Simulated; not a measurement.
## Al2O3 (R-3c): O_i (8-fold void), q = 0

One charge state (0) of a self-interstitial in Al2O3 (R-3c), run in a cell of 80 host atoms with 1 O put in.

Program: an electronic-structure code. Level of theory: plane-wave PAW DFT, LDA; relaxation and single points of a defect supercell. Results are calculated unless marked as measured.

## Step 1: The structure

The cell holds 81 atoms: 32 Al and 49 O. Its edges and angles: a = 10.183 Å, b = 10.183 Å, c = 10.183 Å, α = 55.3°, β = 55.3°, γ = 55.3°. It derives from Al2O3 (space group R-3c). Nearest the centre at fractional (0.495, 0.496, 0.009): O81 at 0.00 Å, Al63 at 1.91 Å, Al12 at 1.91 Å, O47 at 1.91 Å, O10 at 1.91 Å, O59 at 1.97 Å, O28 at 1.97 Å, O75 at 2.02 Å.

Structure file:

```xyz
81
Lattice="4.7292 2.7304 8.5945 -4.7292 2.7304 8.5945 0.0000 -5.4609 8.5945" Properties=species:S:1:pos:R:3 pbc="T T T"
Al    0.0000    0.0000    8.3536
Al    0.0000    0.0000   10.9842
Al    0.0000    0.0000    1.9077
Al    0.0000    0.0000    4.5382
O     0.9181   -1.3652    5.3716
O     1.6414    0.1125    7.5202
O    -1.6414   -0.1125    5.3716
O     0.7232    1.4777    5.3716
O    -0.7232   -1.4777    7.5202
O    -0.9181    1.3652    7.5202
Al    0.0000   -2.7304   12.6508
Al    0.0000   -2.7304   15.2814
Al    0.0000   -2.7304    6.2049
Al    0.0000   -2.7304    8.8355
O     0.9181   -4.0956    9.6689
O     1.6414   -2.6179   11.8175
O    -1.6414   -2.8430    9.6689
O     0.7232   -1.2527    9.6689
O    -0.7232   -4.2082   11.8175
O    -0.9181   -1.3652   11.8175
Al   -2.3646    1.3652   12.6508
Al   -2.3646    1.3652   15.2814
Al   -2.3646    1.3652    6.2049
Al   -2.3646    1.3652    8.8355
O    -1.4465    0.0000    9.6689
O    -0.7232    1.4777   11.8175
O    -4.0060    1.2527    9.6689
O    -1.6414    2.8430    9.6689
O    -3.0879   -0.1125   11.8175
O    -3.2828    2.7304   11.8175
Al   -2.3646   -1.3652   16.9481
Al   -2.3646   -1.3652   19.5787
Al   -2.3646   -1.3652   10.5022
Al   -2.3646   -1.3652   13.1328
O    -1.4465   -2.7304   13.9661
O    -0.7232   -1.2527   16.1148
O    -4.0060   -1.4777   13.9661
O    -1.6414    0.1125   13.9661
O    -3.0879   -2.8430   16.1148
O    -3.2828    0.0000   16.1148
Al    2.3646    1.3652   12.6508
Al    2.3646    1.3652   15.2814
Al    2.3646    1.3652    6.2049
Al    2.3646    1.3652    8.8355
O     3.2828    0.0000    9.6689
O     4.0060    1.4777   11.8175
O     0.7232    1.2527    9.6689
O     3.0879    2.8430    9.6689
O     1.6414   -0.1125   11.8175
O     1.4465    2.7304   11.8175
Al    2.3646   -1.3652   16.9481
Al    2.3646   -1.3652   19.5787
Al    2.3646   -1.3652   10.5022
Al    2.3646   -1.3652   13.1328
O     3.2828   -2.7304   13.9661
O     4.0060   -1.2527   16.1148
O     0.7232   -1.4777   13.9661
O     3.0879    0.1125   13.9661
O     1.6414   -2.8430   16.1148
O     1.4465    0.0000   16.1148
Al    0.0000    2.7304   16.9481
Al    0.0000    2.7304   19.5787
Al    0.0000    2.7304   10.5022
Al    0.0000    2.7304   13.1328
O     0.9181    1.3652   13.9661
O     1.6414    2.8430   16.1148
O    -1.6414    2.6179   13.9661
O     0.7232    4.2082   13.9661
O    -0.7232    1.2527   16.1148
O    -0.9181    4.0956   16.1148
Al    0.0000    0.0000   21.2454
Al    0.0000    0.0000   23.8760
Al    0.0000    0.0000   14.7995
Al    0.0000    0.0000   17.4301
O     0.9181   -1.3652   18.2634
O     1.6414    0.1125   20.4120
O    -1.6414   -0.1125   18.2634
O     0.7232    1.4777   18.2634
O    -0.7232   -1.4777   20.4120
O    -0.9181    1.3652   20.4120
O    -0.0051    2.6548    8.5946
```

The host's dielectric constants go in as inputs: (3.25, 3.25, 3.21) for the electrons alone, (9.37, 9.37, 11.31) with the ions, computed on the host (DFPT, LDA).

The cell's shortest repeat is 9.5 Å.

The total moment is held at 2 μB.

## Step 2: Relaxing the atoms, LDA

Each atom starts 0.03 Å or so off its site in a random direction. Forces are taken at one point at (¼, ¼, ¼). The moment is locked at 2 μB to get this spin state; other moments, where tried, are runs of their own.

q0_M2.relax/input.yaml reads:

```yaml
crystal:
  lattice:
    - [2.36462082, 1.36521447, 4.29727071]
    - [-2.36462082, 1.36521447, 4.29727071]
    - [0.0, -2.73042893, 4.29727071]
  atoms:
    - { symbol: Al, position: [0.6479746, 0.6479746, 0.6479746] }
    - { symbol: Al, position: [0.8520254, 0.8520254, 0.8520254] }
    - { symbol: Al, position: [0.1479746, 0.1479746, 0.1479746] }
    - { symbol: Al, position: [0.3520254, 0.3520254, 0.3520254] }
    - { symbol: O, position: [0.44414136, 0.05585864, 0.75] }
    - { symbol: O, position: [0.94414136, 0.25, 0.55585864] }
    - { symbol: O, position: [0.05585864, 0.75, 0.44414136] }
    - { symbol: O, position: [0.75, 0.44414136, 0.05585864] }
    - { symbol: O, position: [0.25, 0.55585864, 0.94414136] }
    - { symbol: O, position: [0.55585864, 0.94414136, 0.25] }
  supercell: [2, 2, 2]
  defects:
    - { interstitial: { symbol: O, position: [0.494839, 0.495925, 0.009237] } }
basis:
  ecutwfc: 420
  xc_grid: 2
hamiltonian:
  xc: lda
kpoints:
  mp_grid: { grid: [1, 1, 1], shift: [0.25, 0.25, 0.25] }
magnetization:
  spin_polarized: true
  initial_magnetization: 2
  spin_locking: { lock_magnetization: hard }
scf:
  occupations: { method: fixed }
  max_iter: 80
output:
  forces: true
  charged_corrections: { epsilon: [3.25, 3.25, 3.21], static_epsilon: [9.37, 9.37, 11.31] }
relax:
  f_tol: 0.02
  max_steps: 80
  random_displacement: { amplitude: 0.03, seed: 3647 }
checkpoint:
  write: "../q0_M2.relax.run"
  compress: false
  write_wavefunctions: true
  write_every: 100000
```

The run is started by

```sh
> dft run input.yaml --threads 4 --pin off --max-ram 6594MiB --backend cpu --events-out ev --progress --plain --runs-dir out
```

Numbers of over 12 decimals in the logs are rounded to 6 here.

Output:

```text
[... repeated set-up lines and file paths are left out, and long positions are rounded to six places ...]
Engine: dft, aarch64-unknown-linux-gnu
Pseudopotentials: kind: paw
Pseudopotential: Al, paw, valence charge 3, recommended cutoff 420 eV (normal), Al.paw
Pseudopotential: O, paw, valence charge 6, recommended cutoff 420 eV (normal), O.paw
Functional definition: SPW92
  exchange = slater_x
  correlation = pw_c
Crystal: 81 atoms, lattice volume = 665.881 Å³
Basis set: ecut = 420 eV, 12965 PW (Γ), exchange–correlation on 144×144×144 points (8 copies of the dense FFT grid, shifted against one another)
Bands: 277, of which v1, the nominal top of the filled ones, is band 195 counted from 1 (194 counted from 0)
Symmetry: 1 space group operations
k-points: 1
Non-local potential: Al, projectors of the file, l = 0: 2, l = 1: 2, l = 2: 1
Non-local potential: O, projectors of the file, l = 0: 2, l = 1: 2, l = 2: 1
PAW form: soft (Blöchl's): semilocal exchange-correlation on the pseudo side does not see the compensation charge
PAW frozen core: Al, regenerated for the run's functional, and the local potential with it (the file was generated under x = pbe(κ = 0.804, μ = 0.219515), c = pbe(β = 0.066725))
PAW frozen core: O, regenerated for the run's functional, and the local potential with it (the file was generated under x = pbe(κ = 0.804, μ = 0.219515), c = pbe(β = 0.066725))
PAW one-centre angular grid: Al, 110 points (default); XC on 64 Gauss nodes
PAW one-centre angular grid: O, 110 points (default); XC on 64 Gauss nodes
Initial density: superposition of atomic densities (chi_scale 0.1, normalization cell, long waves kept (reshape's long-wave potential 0.18 eV rms))
Starting moments: Σ|m| = 2 μB on 81 of 81 sites
Initial wavefunctions: pseudopotential atomic-orbital guess
Functional: x = slater, c = lda
SCF iter   1: F=—  HF=-43773.889024 eV  |F-HF|=—  |Δ(HF+E_count)|=         —  Δρ=6.63e-2 (↑6.29e-2 ↓6.63e-2)  dr2=9.43e1  dr2_m=2.55e0  M=2.000 μB ∫|m|=2.059 μB  β_m=0.30  ethr=3.10e-3  ⟨swp⟩=5.0  Hψ=1678  notcnv=0  defer=158
preconditioner: auto → Resta (q_TF=auto, 2.496 Å⁻¹)  ε∞=3.3  [insulator: Δε(μ)=1.217 eV  Ē_g=18.578 eV  n_scr=174 (ndim 8)  ℏωp=28.4 eV  f_vac=0.000  ε∞_Penn≈3.3]
spin=Collinear: Resta preconditioning applied to the charge; magnetization (m = ρ↑ − ρ↓) channel mixes plain (no charge-response kernel on spin).
SCF iter   2: F=—  HF=-43750.529722 eV  |F-HF|=—  |Δ(HF+E_count)|=    2.34e1  Δρ=3.31e-2 (↑3.25e-2 ↓3.31e-2)  dr2=2.27e1  dr2_m=1.20e0  M=2.000 μB ∫|m|=2.046 μB  β_m=0.43  ethr=3.10e-3  ⟨swp⟩=2.0  Hψ=943  notcnv=0  defer=160
SCF iter   3: F=—  HF=-43743.706081 eV  |F-HF|=—  |Δ(HF+E_count)|=    6.82e0  Δρ=1.40e-2 (↑1.36e-2 ↓1.40e-2)  dr2=2.06e0  dr2_m=2.13e-1  M=2.000 μB ∫|m|=2.057 μB  β_m=0.67  ethr=3.10e-3  ⟨swp⟩=2.0  Hψ=866  notcnv=0  defer=159
SCF iter   4: F=—  HF=-43743.129099 eV  |F-HF|=—  |Δ(HF+E_count)|=   5.77e-1  Δρ=3.62e-3 (↑3.04e-3 ↓3.62e-3)  dr2=2.17e-1  dr2_m=3.81e-3  M=2.000 μB ∫|m|=2.080 μB  β_m=0.56  ethr=5.28e-4  ⟨swp⟩=2.5  Hψ=877  notcnv=0  defer=160
SCF iter   5: F=—  HF=-43743.077691 eV  |F-HF|=—  |Δ(HF+E_count)|=   5.14e-2  Δρ=6.51e-4 (↑6.41e-4 ↓6.51e-4)  dr2=5.77e-3  dr2_m=1.50e-4  M=2.000 μB ∫|m|=2.085 μB  β_m=0.75  ethr=5.57e-5  ⟨swp⟩=2.5  Hψ=966  notcnv=0  defer=160
SCF iter   6: F=—  HF=-43743.078388 eV  |F-HF|=—  |Δ(HF+E_count)|=   6.97e-4  Δρ=2.35e-4 (↑2.10e-4 ↓2.35e-4)  dr2=7.40e-4  dr2_m=2.52e-5  M=2.000 μB ∫|m|=2.086 μB  β_m=0.86  ethr=1.48e-6  ⟨swp⟩=3.0  Hψ=791  notcnv=0  defer=160
SCF iter   7: F=—  HF=-43743.078494 eV  |F-HF|=—  |Δ(HF+E_count)|=   1.06e-4  Δρ=1.11e-4 (↑1.08e-4 ↓1.11e-4)  dr2=2.29e-4  dr2_m=1.57e-6  M=2.000 μB ∫|m|=2.087 μB  β_m=0.72  ethr=1.90e-7  ⟨swp⟩=2.0  Hψ=792  notcnv=0  defer=160
SCF iter   8: F=-43743.078436 eV  HF=-43743.078439 eV  |F-HF|=2.81e-6  |Δ(HF+E_count)|=   5.47e-5  Δρ=2.07e-5 (↑2.01e-5 ↓2.07e-5)  dr2=9.52e-6  dr2_m=1.89e-7  M=2.000 μB ∫|m|=2.087 μB  ethr=2.56e-9  ⟨swp⟩=2.0  Hψ=1729  notcnv=0
SCF 1 converged in 8 iterations: F = -43743.078436 eV  dr2 = 9.52e-6
  greatest PAW one-centre occupation: 0.908 electrons in one spin orbital (limit 2), on the O atom at site 80 (counted from 0), in its partial waves of l = 0
relax step   1: F+E_penalty+E_count = -43743.07843613 eV  Δ(F+E_penalty+E_count) = +0.000e0 eV  max|allowed force component| = 3.857e0 eV/Å  Δτ_max = 0.0000 Å  (8 SCF iters, dr2 threshold 1.00e-5 eV, accepted)
[... the SCF cycles and remarks between the steps are left out from here to the last step ...]
relax step   2: F+E_penalty+E_count = -43745.05749836 eV  Δ(F+E_penalty+E_count) = -1.979e0 eV  max|allowed force component| = 1.787e0 eV/Å  Δτ_max = 0.1015 Å  (6 SCF iters, dr2 threshold 1.00e-4 eV, accepted)
relax step   3: F+E_penalty+E_count = -43745.68554234 eV  Δ(F+E_penalty+E_count) = -6.280e-1 eV  max|allowed force component| = 7.664e-1 eV/Å  Δτ_max = 0.1088 Å  (6 SCF iters, dr2 threshold 1.00e-4 eV, accepted)
relax step   4: F+E_penalty+E_count = -43745.77256544 eV  Δ(F+E_penalty+E_count) = -8.702e-2 eV  max|allowed force component| = 8.355e-2 eV/Å  Δτ_max = 0.0374 Å  (5 SCF iters, dr2 threshold 1.00e-4 eV, accepted)
relax step   5: F+E_penalty+E_count = -43745.77374859 eV  Δ(F+E_penalty+E_count) = -1.183e-3 eV  max|allowed force component| = 1.134e-2 eV/Å  Δτ_max = 0.0053 Å  (5 SCF iters, dr2 threshold 4.36e-7 eV, accepted)
iter 1 solved again at ethr=7.62e-11 eV; its pass at ethr=3.10e-3 eV (dr2=2.97e-7 eV) is discarded
SCF iter   1: F=—  HF=-43745.773749 eV  |F-HF|=—  |Δ(HF+E_count)|=         —  Δρ=4.14e-6 (↑3.93e-6 ↓4.14e-6)  dr2=2.98e-7  dr2_m=8.88e-9  M=2.000 μB ∫|m|=2.118 μB  β_m=0.30  ethr=7.62e-11  ⟨swp⟩=1.0  Hψ=1258  notcnv=0  defer=154
SCF iter   2: F=-43745.773749 eV  HF=-43745.773749 eV  |F-HF|=4.15e-8  |Δ(HF+E_count)|=   4.84e-8  Δρ=2.32e-6 (↑2.32e-6 ↓2.27e-6)  dr2=9.82e-8  dr2_m=4.41e-9  M=2.000 μB ∫|m|=2.118 μB  ethr=2.56e-11  ⟨swp⟩=2.0  Hψ=1489  notcnv=0
SCF 6 converged in 2 iterations: F = -43745.773749 eV  dr2 = 9.82e-8
relax step   6: F+E_penalty+E_count = -43745.77374869 eV  Δ(F+E_penalty+E_count) = -9.859e-8 eV  max|allowed force component| = 1.127e-2 eV/Å  Δτ_max = 0.0000 Å  (2 SCF iters, accepted)
NSCF: frozen V_eff on 1 k-points
the band table was solved once a step of the walk had ended and its energy, with any forces and stress, was formed, with the checks that follow a solve (2860 applications of the Hamiltonian). They found nothing against the state; [...]
SCF converged after 2 iterations
Magnetization: 2.0000 μB (196.0000 up, 194.0000 down)
Absolute magnetization: 2.1191 μB (∫|ρ↑−ρ↓|, with the PAW one-centre terms)
Spin contamination: 0.0043 ħ² per cell (⟨S²⟩ above its minimum at these occupations)
Per-site moments (μB) at R_I (Å): [(-0.000334502, 0.756575), (0.000816717, 0.754559), (1.2760925677185196e-6, 0.759562), [... 78 left out ...]
Free energy (F): -43745.773749 eV
Harris-Foulkes:  -43745.773749 eV  (|F-HF|=4.15e-8)
Internal energy: -43745.773749 eV  (E = F + TS)
E sigma→0 (E₀):  -43745.773749 eV
Fermi energy:    8.798778 (↑ 8.565323, ↓ 8.798778) eV
--- Per-component energies (eV) ---
  E_band       = 555.780208
  E_kinetic    = 9631.702792
  E_local      = -15895.356683  (includes V_loc(G=0)·N_el)
  E_nonlocal   = 2768.902970
  E_hartree    = 5836.396464
  E_xc         = -4916.761741
  E_vxc        = -5643.911961  (∫ρ·V_xc dr)
  E_paw        = -21437.145782  (= ΣΔE_a)
  E_vpaw       = -1978.475691  (= ΣTr[D̂ρ^β])
  E_aug_tail   = 0.126720  (compensation charges beyond the density's cutoff)
  E_ewald      = -19740.170569
  E_core_change = 6.532082  (= ΣΔE_core)
  E_smearing   = -0.000000  (= −TS)
  E_closure    = -0.000000  (closes the sum)
  Σ components = -43745.773749   (vs F -43745.773749, Δ=0.00e0)
--- Forces (eV/Å), atoms counted from 1 ---
  atom   1  Al    -0.00220016     0.00329741    -0.00538776
  atom   2  Al     0.00094068    -0.00012119    -0.00350776
  [... 7 atoms left out ...]
  atom  10  O     -0.00399212    -0.00295987     0.00060678
  [... 1 atom left out ...]
  atom  12  Al    -0.00305449    -0.00084699    -0.01126557
  [... 15 atoms left out ...]
  atom  28  O      0.00295476    -0.00074727     0.00329704
  [... 7 atoms left out ...]
  atom  36  O      0.00253171     0.00093780     0.00232986
  [... 10 atoms left out ...]
  atom  47  O     -0.00128502    -0.00258413     0.00657146
  [... 11 atoms left out ...]
  atom  59  O     -0.00279839     0.00319503     0.00033166
  [... 3 atoms left out ...]
  atom  63  Al     0.00340527     0.00925531     0.00449892
  [... 11 atoms left out ...]
  atom  75  O     -0.00111616     0.00184532    -0.00026944
  [... 5 atoms left out ...]
  atom  81  O      0.00086079    -0.00055560    -0.00644382
  max |Σ_I F_I| component: 4.00e-5 eV/Å
--- Band table (eV) ---
  k-point 0 ↑: bands = ["-11.6750", "-11.0298", "-10.6259", "-10.3293", [... 269 left out ...] "21.0357", "21.1211", "21.1218", "21.1642"]
  k-point 0 ↓: bands = ["-11.4086", "-10.8424", "-10.4061", "-10.2872", [... 269 left out ...] "21.0464", "21.1370", "21.1377", "21.1709"]
--- Relaxed structure (6 steps of the walk, 6 accepted, 0 SCFs on fresh bases) ---
  F+E_penalty+E_count = -43745.77374869 eV   max|allowed force component| = 1.127e-2 eV/Å
  atoms:
    - { symbol: Al, position: [0.322995, 0.320247, 0.330459] }
    - { symbol: Al, position: [0.425925, 0.425299, 0.429838] }
    [... 7 atoms left out ...]
    - { symbol: O, position: [0.260583, 0.466220, 0.140677] }
    [... 1 atom left out ...]
    - { symbol: Al, position: [0.427822, 0.428073, 0.928291] }
    [... 15 atoms left out ...]
    - { symbol: O, position: [0.359297, 0.739684, 0.034308] }
    [... 7 atoms left out ...]
    - { symbol: O, position: [0.465816, 0.640559, 0.760997] }
    [... 10 atoms left out ...]
    - { symbol: O, position: [0.533752, 0.359672, 0.239809] }
    [... 11 atoms left out ...]
    - { symbol: O, position: [0.640190, 0.260756, 0.966449] }
    [... 3 atoms left out ...]
    - { symbol: Al, position: [0.571868, 0.572329, 0.072641] }
    [... 11 atoms left out ...]
    - { symbol: O, position: [0.739200, 0.534092, 0.859924] }
    [... 5 atoms left out ...]
    - { symbol: O, position: [0.499938, 0.500317, 0.000425] }
```

Elapsed: 72 s, on 4 threads of Arm Neoverse V2, shared host; peak memory 2.2 GiB.

Step by step:

```csv
step,energy less that of the first step (eV),largest force component (eV/Å)
1,0.0000,3.8571
2,-1.9791,1.7866
3,-2.6071,0.7664
4,-2.6941,0.0836
5,-2.6953,0.0113
6,-2.6953,0.0113
```

The atoms that moved most (Å, from the sites as typed, ahead of the random displacement, the mean shift of all atoms taken out):

```csv
atom,dx,dy,dz,length
O28,-0.156,-0.029,0.068,0.173
O47,0.102,-0.122,0.068,0.172
O59,0.155,0.026,-0.068,0.171
O10,-0.053,-0.148,-0.068,0.171
O36,-0.102,0.119,-0.068,0.171
O75,0.053,0.147,0.068,0.170
O81,0.005,0.075,0.003,0.075
Al1,0.015,-0.047,0.012,0.051
```

The largest force component ends at 0.0113 eV/Å, within the tolerance of 0.02 eV/Å. The energy fell by 2.70 eV, counted from the randomly displaced start.

Neighbours of O81 at the end:

```csv
atom,distance (Å)
Al63,1.858
Al12,1.861
O75,2.128
O47,2.130
O28,2.130
O10,2.131
O36,2.132
O59,2.132
```

[end of part 1 of 2]

[Logs are printed without paths, hosts, clocks, repeated set-up lines and the standing remarks that a program may print on its own settings, such as how far it seeks lower states.]

[Hosts, paths, dates, database ids (printed as entryN), source tags and the programs' standing remarks are cut or masked in the printed files.]

[A defect's name tells the site on which it was built; relaxed atoms can leave that site.]

[For some hosts the program warned that the k-mesh of the response run may be too coarse for force constants and the static dielectric constant; such warnings are not shown here.]
